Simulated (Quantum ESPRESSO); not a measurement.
## Collinear magnetic orders of Mn3SbN with Quantum ESPRESSO

Aim: find out which collinear order of Mn3SbN costs least.

Program: Quantum ESPRESSO 7.5. Level of theory: PBE; plane waves with GBRV 1.5 PBE potentials, no spin-orbit coupling. Results are calculated unless marked as measured.

## Step 1: The starting structure

Symmetry: Pm-3m, No. 221, cubic system. The conventional cell has a = 3.913 Å, b = 3.913 Å, c = 3.913 Å, α = 90.00°, β = 90.00°, γ = 90.00°. Nearest to Mn lie 2 N at 1.96 Å. Sb has 12 Mn at 2.77 Å nearest. Nearest to N lie 6 Mn at 1.96 Å. Farther neighbours and most contacts between anions are not listed.

The cell comes from Materials Project 2023-11-01, a database of computed structures, and need not be the stable phase.

## Step 2: Run 1 (ferro +++)

The signs are those of the starting moments on the seeded atoms, the atoms that are given a moment.

The input, pw.in:

```
&CONTROL
  calculation = 'scf'
  prefix = 'pwscf'
  outdir = './tmp'
  pseudo_dir = './pseudo'
  disk_io = 'nowf'
/
&SYSTEM
  ibrav = 0
  nat = 5
  ntyp = 3
  ecutwfc = 40
  ecutrho = 280
  nbnd = 48
  occupations = 'smearing'
  smearing = 'fd'
  degauss = 0.00734986
  nspin = 2
  starting_magnetization(1) = 0.2333
  starting_magnetization(2) = 0
  starting_magnetization(3) = 0
/
&ELECTRONS
  conv_thr = 1d-08
  electron_maxstep = 150
  mixing_beta = 0.3
/
ATOMIC_SPECIES
Mn     54.9380 mn_pbe_v1.5.uspp.F.UPF
Sb    121.7600 sb_pbe_v1.4.uspp.F.UPF
N      14.0070 n_pbe_v1.2.uspp.F.UPF
CELL_PARAMETERS angstrom
   3.9127120000    0.0000000000    0.0000000000
   0.0000000000    3.9127120000    0.0000000000
   0.0000000000    0.0000000000    3.9127120000
ATOMIC_POSITIONS crystal
Mn      0.0000000000    0.5000000000    0.0000000000
Mn      0.5000000000    0.0000000000    0.0000000000
Mn      0.0000000000    0.0000000000    0.5000000000
Sb      0.5000000000    0.5000000000    0.5000000000
N       0.0000000000    0.0000000000    0.0000000000
K_POINTS automatic
8 8 8 0 0 0
```

The run is started by

```sh
OMP_NUM_THREADS=1 mpirun -n 2 pw.x -nk 2 -in pw.in > pw.out
```

The program printed:

```text
Program PWSCF v.7.5 starts

     Message from routine setup:
     using ibrav=0 with symmetry is DISCOURAGED, use correct ibrav instead

     K-points division:     npool     =       2
     Subspace diagonalization in iterative solution of the eigenvalue problem:

     G-vector sticks info
     --------------------
     sticks:   dense  smooth     PW     G-vecs:    dense   smooth      PW
     Sum        1209     697    221                31919    13805    2469

     Using Slab Decomposition

     bravais-lattice index     =            0
     lattice parameter (alat)  =       7.3940  a.u.
     unit-cell volume          =     404.2316 (a.u.)^3
     number of atoms/cell      =            5
     number of atomic types    =            3
     number of electrons       =        65.00
     number of Kohn-Sham states=           48
     kinetic-energy cutoff     =      40.0000  Ry
     charge density cutoff     =     280.0000  Ry
     scf convergence threshold =      1.0E-08
     mixing beta               =       0.3000
     number of iterations used =            8  plain     mixing
     Exchange-correlation= SLA  PW   PBE  PBE
                           (   1   4   3   4   0   0   0)

     celldm(1)=   7.393954  celldm(2)=   0.000000  celldm(3)=   0.000000
     celldm(4)=   0.000000  celldm(5)=   0.000000  celldm(6)=   0.000000

     crystal axes: (cart. coord. in units of alat)
               a(1) = (   1.000000   0.000000   0.000000 )
               a(2) = (   0.000000   1.000000   0.000000 )
               a(3) = (   0.000000   0.000000   1.000000 )

     reciprocal axes: (cart. coord. in units 2 pi/alat)
               b(1) = (  1.000000  0.000000  0.000000 )
               b(2) = (  0.000000  1.000000  0.000000 )
               b(3) = (  0.000000  0.000000  1.000000 )

     PseudoPot. # 1 for Mn read from file:
     mn_pbe_v1.5.uspp.F.UPF
     Pseudo is Ultrasoft + core correction, Zval = 15.0
     Generated by new atomic code, or converted to UPF format
     Using radial grid of  859 points,  6 beta functions with:
                l(1) =   0
                l(2) =   0
                l(3) =   1
                l(4) =   1
                l(5) =   2
                l(6) =   2
     Q(r) pseudized with  8 coefficients,  rinner =    0.950   0.950   0.950
                                                       0.950   0.950

     PseudoPot. # 2 for Sb read from file:
     sb_pbe_v1.4.uspp.F.UPF
     Pseudo is Ultrasoft + core correction, Zval = 15.0
     Generated by new atomic code, or converted to UPF format
     Using radial grid of  891 points,  6 beta functions with:
                l(1) =   0
                l(2) =   0
                l(3) =   1
                l(4) =   1
                l(5) =   2
                l(6) =   2
     Q(r) pseudized with  8 coefficients,  rinner =    1.350   1.350   1.350
                                                       1.350   1.350

     PseudoPot. # 3 for N  read from file:
     n_pbe_v1.2.uspp.F.UPF
     Pseudo is Ultrasoft + core correction, Zval =  5.0
     Generated by new atomic code, or converted to UPF format
     Using radial grid of  729 points,  4 beta functions with:
                l(1) =   0
                l(2) =   0
                l(3) =   1
                l(4) =   1
     Q(r) pseudized with  8 coefficients,  rinner =    0.900   0.900   0.900

     atomic species   valence    mass     pseudopotential
     Mn               15.00    54.93800     Mn( 1.00)
     Sb               15.00   121.76000     Sb( 1.00)
     N                 5.00    14.00700     N ( 1.00)

     Starting magnetic structure
     atomic species   magnetization
     Mn              0.233
     Sb              0.000
     N               0.000

     48 Sym. Ops., with inversion, found

   Cartesian axes

     site n.     atom                  positions (alat units)
         1        Mn     tau(   1) = (   0.0000000   0.5000000   0.0000000  )
         2        Mn     tau(   2) = (   0.5000000   0.0000000   0.0000000  )
         3        Mn     tau(   3) = (   0.0000000   0.0000000   0.5000000  )
         4        Sb     tau(   4) = (   0.5000000   0.5000000   0.5000000  )
         5        N      tau(   5) = (   0.0000000   0.0000000   0.0000000  )

     number of k points=    35  Fermi-Dirac smearing, width (Ry)=  0.0073
                       cart. coord. in units 2pi/alat
        k(    1) = (   0.0000000   0.0000000   0.0000000), wk =   0.0019531
        k(    2) = (   0.0000000   0.0000000   0.1250000), wk =   0.0117188
        k(    3) = (   0.0000000   0.0000000   0.2500000), wk =   0.0117188
        k(    4) = (   0.0000000   0.0000000   0.3750000), wk =   0.0117188
        k(    5) = (   0.0000000   0.0000000  -0.5000000), wk =   0.0058594
        [... 30 further k-points ...]

     Dense  grid:    31919 G-vectors     FFT dimensions: (  40,  40,  40)

     Smooth grid:    13805 G-vectors     FFT dimensions: (  30,  30,  30)

     Check: negative core charge=   -0.000051
     Generating pointlists ...
     new r_m :   0.2063 (alat units)  1.5250 (a.u.) for type    1
     new r_m :   0.2917 (alat units)  2.1567 (a.u.) for type    2
     new r_m :   0.2063 (alat units)  1.5250 (a.u.) for type    3

     Initial potential from superposition of free atoms

     starting charge      62.4997, renormalised to      65.0000
     Starting wfcs are   52 randomized atomic wfcs

     Self-consistent Calculation

     iteration #  1     ecut=    40.00 Ry     beta= 0.30
     Davidson diagonalization with overlap
     ethr =  1.00E-02,  avg # of iterations =  3.6

     total energy              =    -837.08136992 Ry
     estimated scf accuracy    <       7.01306947 Ry

     total magnetization       =     5.18 Bohr mag/cell
     absolute magnetization    =     5.42 Bohr mag/cell

     iteration #  2     ecut=    40.00 Ry     beta= 0.30
     Davidson diagonalization with overlap
     ethr =  1.00E-02,  avg # of iterations =  2.2

     total energy              =    -838.45803566 Ry
     estimated scf accuracy    <       1.79092747 Ry

     total magnetization       =     6.75 Bohr mag/cell
     absolute magnetization    =     7.42 Bohr mag/cell

     iteration #  3     ecut=    40.00 Ry     beta= 0.30
     Davidson diagonalization with overlap
     ethr =  2.76E-03,  avg # of iterations =  1.3

     total energy              =    -838.70458619 Ry
     estimated scf accuracy    <       0.08517725 Ry

     total magnetization       =     6.89 Bohr mag/cell
     absolute magnetization    =     7.38 Bohr mag/cell

     [... further iterations left out ...]

     iteration # 12     ecut=    40.00 Ry     beta= 0.30
     Davidson diagonalization with overlap
     ethr =  7.37E-09,  avg # of iterations =  2.5

     total energy              =    -838.73495436 Ry
     estimated scf accuracy    <       0.00000100 Ry

     total magnetization       =     4.57 Bohr mag/cell
     absolute magnetization    =     5.09 Bohr mag/cell

     iteration # 13     ecut=    40.00 Ry     beta= 0.30
     Davidson diagonalization with overlap
     ethr =  1.53E-09,  avg # of iterations =  2.0

     total energy              =    -838.73495608 Ry
     estimated scf accuracy    <       0.00000028 Ry

     total magnetization       =     4.56 Bohr mag/cell
     absolute magnetization    =     5.08 Bohr mag/cell

     iteration # 14     ecut=    40.00 Ry     beta= 0.30
     Davidson diagonalization with overlap
     ethr =  4.27E-10,  avg # of iterations =  1.5

     total energy              =    -838.73495628 Ry
     estimated scf accuracy    <       0.00000013 Ry

     total magnetization       =     4.56 Bohr mag/cell
     absolute magnetization    =     5.08 Bohr mag/cell

     iteration # 15     ecut=    40.00 Ry     beta= 0.30
     Davidson diagonalization with overlap
     ethr =  2.01E-10,  avg # of iterations =  2.0

     Magnetic moment per site  (integrated on atomic sphere of radius R)
     atom   1 (R=0.206)  charge= 12.0827  magn=  1.4101
     atom   2 (R=0.206)  charge= 12.0827  magn=  1.4101
     atom   3 (R=0.206)  charge= 12.0827  magn=  1.4101
     atom   4 (R=0.292)  charge= 12.4890  magn= -0.0853
     atom   5 (R=0.206)  charge=  4.3070  magn= -0.0841

     End of self-consistent calculation

     [... lines left out ...]
     the Fermi energy is    18.3072 ev

!    total energy              =    -838.73495650 Ry
     estimated scf accuracy    <          6.4E-09 Ry
     smearing contrib. (-TS)   =      -0.01429331 Ry
     internal energy E=F+TS    =    -838.72066319 Ry

     The total energy is F=E-TS. E is the sum of the following terms:
     one-electron contribution =    -324.44822526 Ry
     hartree contribution      =     205.02344346 Ry
     xc contribution           =    -129.52102121 Ry
     ewald contribution        =    -589.77486019 Ry

     total magnetization       =     4.56 Bohr mag/cell
     absolute magnetization    =     5.08 Bohr mag/cell

     convergence has been achieved in  15 iterations

=------------------------------------------------------------------------------=
   JOB DONE.
=------------------------------------------------------------------------------=
```

Run time: 62 s. Hardware: 2 MPI ranks of Arm Neoverse V2, shared host; peak memory 0.33 GiB; 2.1 min of CPU time.

Spin moment in the atom's sphere by atom:

```csv
atom,spin moment in the atom's sphere (μB)
Mn1,1.41
Mn2,1.41
Mn3,1.41
Sb4,-0.09
N5,-0.08
```

Read from the output:

```yaml
smearing_term_ts: 0.1945 eV
magnetization: 4.562 μB
absolute_magnetization: 5.081 μB
final_state: ferromagnetic
```

Spin density in the ac plane at fractional y = 0.000, with atoms of Mn and N within 0.2 Å of it.

Values in e/Å³, 14 rows by 14 columns, each cell a mean:
```
-0.1 -0.1  0.0  0.0  0.1  0.4  1.4  2.0  1.1  0.2  0.0  0.0  0.0 -0.1
 0.0  0.0  0.0  0.0  0.1  0.2  0.5  0.7  0.5  0.1  0.0  0.0  0.0  0.0
 0.0  0.0  0.0  0.0  0.0  0.1  0.1  0.1  0.1  0.0  0.0  0.0  0.0  0.0
 0.0  0.0  0.0  0.0  0.0  0.0  0.0  0.0  0.0  0.0  0.0  0.0  0.0  0.0
 0.2  0.2  0.1  0.0  0.0  0.0  0.0  0.0  0.0  0.0  0.0  0.0  0.1  0.2
 1.1  0.9  0.3  0.1  0.0  0.0  0.0  0.0  0.0  0.0  0.0  0.1  0.5  1.1
 2.3  1.6  0.4  0.1  0.0  0.0  0.0  0.0  0.0  0.0  0.0  0.1  0.7  2.0
 1.4  1.1  0.3  0.1  0.0  0.0  0.0  0.0  0.0  0.0  0.0  0.1  0.5  1.4
 0.4  0.4  0.2  0.0  0.0  0.0  0.0  0.0  0.0  0.0  0.0  0.1  0.2  0.4
 0.1  0.1  0.0  0.0  0.0  0.0  0.0  0.0  0.0  0.0  0.0  0.0  0.1  0.1
 0.0  0.0  0.0  0.0  0.0  0.0  0.1  0.1  0.1  0.0  0.0  0.0  0.0  0.0
 0.0  0.0  0.0  0.0  0.0  0.2  0.3  0.4  0.3  0.1  0.0  0.0  0.0  0.0
-0.1 -0.1  0.0  0.0  0.1  0.4  1.1  1.6  0.9  0.2  0.0  0.0  0.0 -0.1
-0.1 -0.1  0.0  0.0  0.1  0.4  1.4  2.3  1.1  0.2  0.0  0.0  0.0 -0.1
```
Columns run along a (3.9 Å), rows up along c (3.9 Å). Atoms in or near the plane, at fractional coordinates: Mn at (0.50, 0.00), Mn at (0.00, 0.50), N at (0.00, 0.00).

Valence density in the ac plane at fractional y = 0.000, with atoms of Mn and N within 0.2 Å of it. It is the smooth field of the valence electrons, not physical close to the nuclei.

Values in e/Å³, 14 rows by 14 columns, each cell a mean:
```
 3  3  1  1  1  5 15 17 12  3  1  1  2  3
 2  2  1  1  1  2  6  8  5  1  1  1  1  2
 1  1  0  0  0  1  1  1  1  0  0  0  1  1
 1  1  0  0  0  0  0  0  0  0  0  0  1  1
 4  3  1  0  0  0  0  0  0  0  0  0  1  3
15 10  3  1  0  0  0  0  0  0  0  1  5 12
11 15  4  1  0  0  0  0  0  0  0  1  8 17
16 13  3  1  0  0  0  0  0  0  0  1  6 15
 7  4  1  0  0  0  0  0  0  0  0  1  2  5
 1  1  0  0  0  0  0  0  0  0  0  0  1  1
 1  1  0  0  0  0  1  1  1  0  0  0  1  1
 2  1  1  0  0  1  3  4  3  1  0  0  1  1
 3  3  1  1  1  4 13 15 10  3  1  1  2  3
 3  3  2  1  1  7 16 11 15  4  1  1  2  3
```
Columns run along a (3.9 Å), rows up along c (3.9 Å). Atoms in or near the plane, at fractional coordinates: Mn at (0.50, 0.00), Mn at (0.00, 0.50), N at (0.00, 0.00).

[end of part 1 of 3]

[Logs and program files are shortened in this print: banners, set-up blocks, solver, clock and traceback lines can be left out without a mark of their own.]

[Logs are printed without paths, hosts, clocks, repeated set-up lines and the standing remarks that a program may print on its own settings, such as how far it seeks lower states.]

[Hosts, paths, dates, database ids (printed as entryN), source tags and the programs' standing remarks are cut or masked in the printed files.]

[Where a cell is said to come from a database of computed structures, the database is the Materials Project.]
